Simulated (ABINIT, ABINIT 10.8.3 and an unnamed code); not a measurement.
## Do two plane-wave codes agree on NaI (Fm-3m)?

Aim: repeat a many-body step on NaI (Fm-3m) in a second program.

Program: ABINIT 10.8.3 and the unnamed code. Level of theory: PBE and many-body steps on it, plane waves. Results are calculated unless marked as measured.

Most raw output is cut from this account.

**1. The starting structure**

The structure is cubic, space group Fm-3m (No. 225). The conventional cell has a = 6.473 Å, b = 6.473 Å, c = 6.473 Å, α = 90.00°, β = 90.00°, γ = 90.00°. Na has 6 I at 3.24 Å nearest. Nearest to I lie 6 Na at 3.24 Å. Farther neighbours and most contacts between anions are not listed.

As a file:

```cif
data_structure
_symmetry_space_group_name_H-M 'P 1'
_symmetry_Int_Tables_number 1
_cell_length_a 4.5770
_cell_length_b 4.5770
_cell_length_c 4.5770
_cell_angle_alpha 60.000
_cell_angle_beta 60.000
_cell_angle_gamma 60.000
_cell_volume 67.80
loop_
_atom_site_label
_atom_site_type_symbol
_atom_site_fract_x
_atom_site_fract_y
_atom_site_fract_z
_atom_site_occupancy
Na1 Na 0.00000 0.00000 0.00000 1
I2 I 0.50000 0.50000 0.50000 1
```

The cell and positions come from the Crystallography Open Database and are kept as given unless a step says otherwise. Spin-orbit coupling is left out unless a step names it.

**2. Empty states on the mesh, 4×4×4 mesh, 177 bands**

This step: ABINIT 10.8.3; DFT, PBE, plane waves, norm-conserving pseudopotentials.

The sums over transitions need many empty states on a uniform mesh; this step solves for them.

run.abi

```
acell 3*1.0 Angstrom
rprim 
  0.000000000000 3.236400000000 3.236400000000
  3.236400000000 -0.000000000000 3.236400000000
  3.236400000000 3.236400000000 -0.000000000000
ntypat 2
znucl 11 53
natom 2
typat 1 2
xred 
  0.000000000000 0.000000000000 0.000000000000
  0.500000000000 0.500000000000 0.500000000000
pp_dirpath "pseudos"
pseudos "Na.upf, I.upf"
ecut 38
ngkpt 4 4 4
nshiftk 1
shiftk 0 0 0
kptopt 1
chksymbreak 0
iscf -2
irdden 1
istwfk *1
nband 177
nbdbuf 16
tolwfr 1e-09
nstep 60
prtvol 0
indata_prefix "in"
outdata_prefix "out"
tmpdata_prefix "tmp"
```

The run is started by

```
OMP_NUM_THREADS=1 mpirun -n 4 abinit run.abi > log
```

Numbers from this step:

```
gap                                                           : 3.639 eV
k of the valence top                                          : 0, 0, 0
k of the conduction bottom                                    : 0, 0, 0
least direct gap                                              : 3.639 eV
k points computed                                             : 8
lowest point of the top converged band, above the valence top : 92.0409 eV
```

On this mesh the gap is 3.639 eV.

The density comes from a self-consistent run that is not shown.

**3. Screening, 4×4×4 mesh, 70 bands, screening to 114.3 eV**

The RPA dielectric matrix is built and inverted for each q.

This step: RPA screening on PBE, plane waves, norm-conserving pseudopotentials.

run.abi: that of step 2 with these lines changed.

```diff
@@ -20,10 +20,11 @@
 chksymbreak 0
-iscf -2
-irdden 1
 istwfk *1
-nband 177
-nbdbuf 16
-tolwfr 1e-09
-nstep 60
-prtvol 0
+occopt 1
+irdwfk 1
+optdriver 3
+nband 70
+ecuteps 4.2
+inclvkb 2
+awtr 1
+symchi 1
 indata_prefix "in"
```

This step gave:

| Property | Result |
| --- | --- |
| ε∞ with local fields, on this mesh, along the program's q direction | 3.234 |
| the same without local fields | 3.932 |
| plasma frequency | 18.04 eV |
| plane waves in the screening matrix | 169 |

Local fields lower ε∞ by 18 %.

**4. ABINIT, norm-conserving, Godby-Needs plasmon pole**

The self-energy is evaluated for the states that the input lists, and the levels follow from it, in one-shot runs by the linearised quasiparticle equation.

This step: G0W0 on PBE, plane waves, norm-conserving pseudopotentials.

run.abi: that of step 3 with these lines changed.

```diff
@@ -23,8 +23,15 @@
 irdwfk 1
-optdriver 3
+optdriver 4
 nband 70
+gwcalctyp 0
+ecutsigx 38
+symsigma 1
+nkptgw 1
+kptgw 
+  0.0000000000 0.0000000000 0.0000000000
+bdgw 
+  6 12
 ecuteps 4.2
-inclvkb 2
-awtr 1
-symchi 1
+irdscr 1
+ppmodel 1
 indata_prefix "in"
```

Numbers from this step:

```yaml
g0w0_gap_on_the_points_computed: 5.426 eV
starting_gap_on_the_mesh: 3.639 eV
k_of_the_valence_top: 0, 0, 0
k_of_the_conduction_bottom: 0, 0, 0
z_at_the_valence_top: 0.803
z_at_the_conduction_bottom: 0.84
least_direct_g0w0_gap_on_the_computed_points: 5.426 eV
```

The gap on the mesh goes from 3.64 eV to 5.43 eV, a correction of +1.79 eV.

**5. Screening, 4×4×4 mesh, 70 bands, screening to 114.3 eV**

This step: RPA screening on PBE, plane waves, norm-conserving pseudopotentials.

run.abi: that of step 4 with these lines changed.

```diff
@@ -23,15 +23,14 @@
 irdwfk 1
-optdriver 4
+optdriver 3
 nband 70
-gwcalctyp 0
-ecutsigx 38
-symsigma 1
-nkptgw 1
-kptgw 
-  0.0000000000 0.0000000000 0.0000000000
-bdgw 
-  6 12
 ecuteps 4.2
-irdscr 1
-ppmodel 1
+inclvkb 2
+awtr 1
+symchi 1
+gwcalctyp 2
+nfreqre 16
+freqremax 40 eV
+nfreqim 8
+spmeth 1
+nomegasf 120
 indata_prefix "in"
```

This step gave:

```
ε∞ with local fields, on this mesh, along the program's q direction : 3.256
the same without local fields                                       : 3.959
plasma frequency                                                    : 18.04 eV
plane waves in the screening matrix                                 : 169
```

**6. ABINIT, norm-conserving, contour deformation**

This step: G0W0 on PBE, plane waves, norm-conserving pseudopotentials.

run.abi: that of step 5 with these lines changed.

```diff
@@ -23,14 +23,14 @@
 irdwfk 1
-optdriver 3
+optdriver 4
 nband 70
+gwcalctyp 2
+ecutsigx 38
+symsigma 1
+nkptgw 1
+kptgw 
+  0.0000000000 0.0000000000 0.0000000000
+bdgw 
+  6 12
 ecuteps 4.2
-inclvkb 2
-awtr 1
-symchi 1
-gwcalctyp 2
-nfreqre 16
-freqremax 40 eV
-nfreqim 8
-spmeth 1
-nomegasf 120
+irdscr 1
 indata_prefix "in"
```

This step gave:

| Quantity | Value |
| --- | --- |
| G0W0 gap on the points computed | 5.407 eV |
| starting gap on the mesh | 3.639 eV |
| k of the valence top | 0, 0, 0 |
| k of the conduction bottom | 0, 0, 0 |
| Z at the valence top | 0.791 |
| Z at the conduction bottom | 0.834 |
| least direct G0W0 gap on the computed points | 5.407 eV |

Against G0W0 in ABINIT (4×4×4 mesh, 70 bands, screening to 114.3 eV, Godby-Needs plasmon pole), the gap moves by −0.019 eV.

**7. The unnamed code, norm-conserving, Godby-Needs plasmon pole**

This step: unnamed code; G0W0 on PBE, plane waves, norm-conserving pseudopotentials.

Now the one-shot GW correction: screening in the RPA, then the self-energy of the levels asked for.

input.yaml

```yaml
crystal:
  lattice:
    - [0.0, 3.2364, 3.2364]
    - [3.2364, 0.0, 3.2364]
    - [3.2364, 3.2364, 0.0]
  atoms:
    - { symbol: Na, position: [0.0, 0.0, 0.0] }
    - { symbol: I, position: [0.5, 0.5, 0.5] }
kpoints:
  mp_grid: { grid: [4, 4, 4] }
hamiltonian:
  xc: pbe
  pseudopotentials: { kind: nc, accuracy: standard }
scf:
  occupations: { method: fixed }
gw:
  n_empty_bands: 62
  ecut_chi: 114.29
  qp_bands: [v2, c2]
  qp_kpoints: [[0.0, 0.0, 0.0]]
  screening: { model: godby_needs }
  pair_densities: pseudo
  plasmon_pole_fit_frequency: 18.0389
basis:
  ecutwfc: 1034.03
```

The run is started by

```
dft run input.yaml --threads 4 --pin off --max-ram 5529MiB --backend cpu --events-out ev --progress --plain --runs-dir out
```

The job ended after 6.8 s (4 threads; peak memory 0.43 GiB; 25 s of CPU time).

Numbers from this step:

| Item | Value |
| --- | --- |
| G0W0 gap on the points computed | 5.441 eV |
| starting gap on the mesh | 3.634 eV |
| Z at the valence top | 0.8002 |
| Z at the conduction bottom | 0.8381 |
| k of the valence top | 0, 0, 0 |
| k of the conduction bottom | 0, 0, 0 |
| gap by the linearised equation | 5.456 eV |

Against G0W0 in ABINIT (4×4×4 mesh, 70 bands, screening to 114.3 eV, Godby-Needs plasmon pole), the gap moves by +0.015 eV.

**8. The unnamed code, PAW, contour deformation**

This step: G0W0 on PBE, plane waves, PAW.

input.yaml, the sections that differ from step 7:

```yaml
hamiltonian:
  xc: pbe
gw:
  n_empty_bands: 62
  ecut_chi: 114.29
  qp_bands: [v2, c2]
  qp_kpoints: [[0.0, 0.0, 0.0]]
  screening: { model: contour_deformation }
# crystal, kpoints, scf: as in step 7
# basis: removed
```

Elapsed: 5.3 s, on 4 threads; peak memory 0.32 GiB.

This step gave:

| Item | Value |
| --- | --- |
| G0W0 gap on the points computed | 5.431 eV |
| starting gap on the mesh | 3.642 eV |
| Z at the valence top | 0.7932 |
| Z at the conduction bottom | 0.8336 |
| k of the valence top | 0, 0, 0 |
| k of the conduction bottom | 0, 0, 0 |
| gap by the linearised equation | 5.453 eV |

Against G0W0 in ABINIT (4×4×4 mesh, 70 bands, screening to 114.3 eV, contour deformation), the gap moves by +0.024 eV.

**9. The unnamed code, norm-conserving, contour deformation**

This step: G0W0 on PBE, plane waves, norm-conserving pseudopotentials.

input.yaml: that of step 8 with these lines changed.

```diff
@@ -12,2 +12,3 @@
   xc: pbe
+  pseudopotentials: { kind: nc, accuracy: standard }
 scf:
@@ -20 +21,4 @@
   screening: { model: contour_deformation }
+  pair_densities: pseudo
+basis:
+  ecutwfc: 1034.03
```

Run time: 7.6 s. Hardware: 4 threads; peak memory 0.43 GiB; 28 s of CPU time.

Numbers from this step:

```yaml
g0w0_gap_on_the_points_computed: 5.426 eV
starting_gap_on_the_mesh: 3.634 eV
k_of_the_valence_top: 0, 0, 0
k_of_the_conduction_bottom: 0, 0, 0
gap_by_the_linearised_equation: 5.449 eV
```

Against G0W0 in ABINIT (4×4×4 mesh, 70 bands, screening to 114.3 eV, contour deformation), the gap moves by +0.019 eV.

**10. Side by side**

Times are wall times on the hardware named with each run, good to a factor of about two.

| run | mesh | bands | screening cutoff (eV) | DFT gap (eV) | gap on the mesh (eV) | direct (eV) | ε∞ used | time |
| --- | --- | --- | --- | --- | --- | --- | --- | --- |
| ABINIT, norm-conserving, Godby-Needs plasmon pole | 4×4×4 | 70 | 114.3 | 3.639 | 5.426 | 5.426 | 3.23 | - |
| ABINIT, norm-conserving, contour deformation | 4×4×4 | 70 | 114.3 | 3.639 | 5.407 | 5.407 | 3.26 | - |
| unnamed code, norm-conserving, Godby-Needs plasmon pole | 4×4×4 | 70 | 114.29 | 3.634 | 5.441 | - | 3.20 | 6.8 s |
| unnamed code, PAW, contour deformation | 4×4×4 | 75 | 114.29 | 3.642 | 5.431 | - | 3.20 | 5.3 s |
| unnamed code, norm-conserving, contour deformation | 4×4×4 | 70 | 114.29 | 3.634 | 5.426 | - | 3.20 | 7.6 s |

**11. Outcome**

| Quantity | Value |
| --- | --- |
| ABINIT, norm-conserving, Godby-Needs plasmon pole | 5.426 eV |
| ABINIT, norm-conserving, contour deformation | 5.407 eV |
| unnamed code, norm-conserving, Godby-Needs plasmon pole | 5.441 eV |
| unnamed code, PAW, contour deformation | 5.431 eV |
| unnamed code, norm-conserving, contour deformation | 5.426 eV |
| known limits | not at the basis limit; no spin-orbit coupling |

In words: unnamed code, norm-conserving, Godby-Needs plasmon pole lies +0.015 eV from ABINIT, norm-conserving, Godby-Needs plasmon pole; the starts differ by −0.005 eV and the shifts by +0.021 eV. The unnamed code solves the quasiparticle equation for its root while ABINIT linearises it; linearised, the unnamed code gives 5.456 eV, +0.030 eV from ABINIT. The unnamed code, PAW, contour deformation lies +0.024 eV from ABINIT, norm-conserving, contour deformation; the starts differ by +0.003 eV and the shifts by +0.021 eV. The unnamed code solves the quasiparticle equation for its root while ABINIT linearises it; linearised, the unnamed code gives 5.453 eV, +0.046 eV from ABINIT. The unnamed code, norm-conserving, contour deformation lies +0.019 eV from ABINIT, norm-conserving, contour deformation; the starts differ by −0.005 eV and the shifts by +0.024 eV. The unnamed code solves the quasiparticle equation for its root while ABINIT linearises it; linearised, the unnamed code gives 5.449 eV, +0.042 eV from ABINIT. Rows with PAW differ in potentials and in the treatment of core-valence exchange; only pairs with norm-conserving files and the same frequency model test the programs themselves. The unnamed code builds its density on the GW mesh itself and its time holds the whole chain; ABINIT read a density from a denser mesh. Bands and cutoff are finite, so the gap is not at the basis limit. The miss can reach some tenths of an eV and take either sign; the mesh is an error of its own. In the G0W0 runs levels were corrected at 1 k point alone, so a gap called «on the mesh» is the least over those, and an edge elsewhere would be missed. The many-body steps are scalar-relativistic: spin-orbit coupling is not in them.

[Paths, hosts, dates, memory and timing lines, banners, echoed tables and standing remarks are left out of the program output.]

[Logs are printed without paths, hosts, clocks, repeated set-up lines and the standing remarks that a program may print on its own settings, such as how far it seeks lower states.]

[Runs of the session that timed out or met a known fault of the program may be left out.]

[Hosts, paths, dates, database ids (printed as entryN), source tags and the programs' standing remarks are cut or masked in the printed files.]

[G0W0 gaps are taken among the corrected bands and points alone; a level outside them can change the order at an edge.]

[Where the unnamed code stands beside ABINIT at settings called matched, ABINIT's density can come from a denser mesh and the files from another edition; pairs whose starting gaps differed by over 0.03 eV were left out, so agreement reads better than it is.]
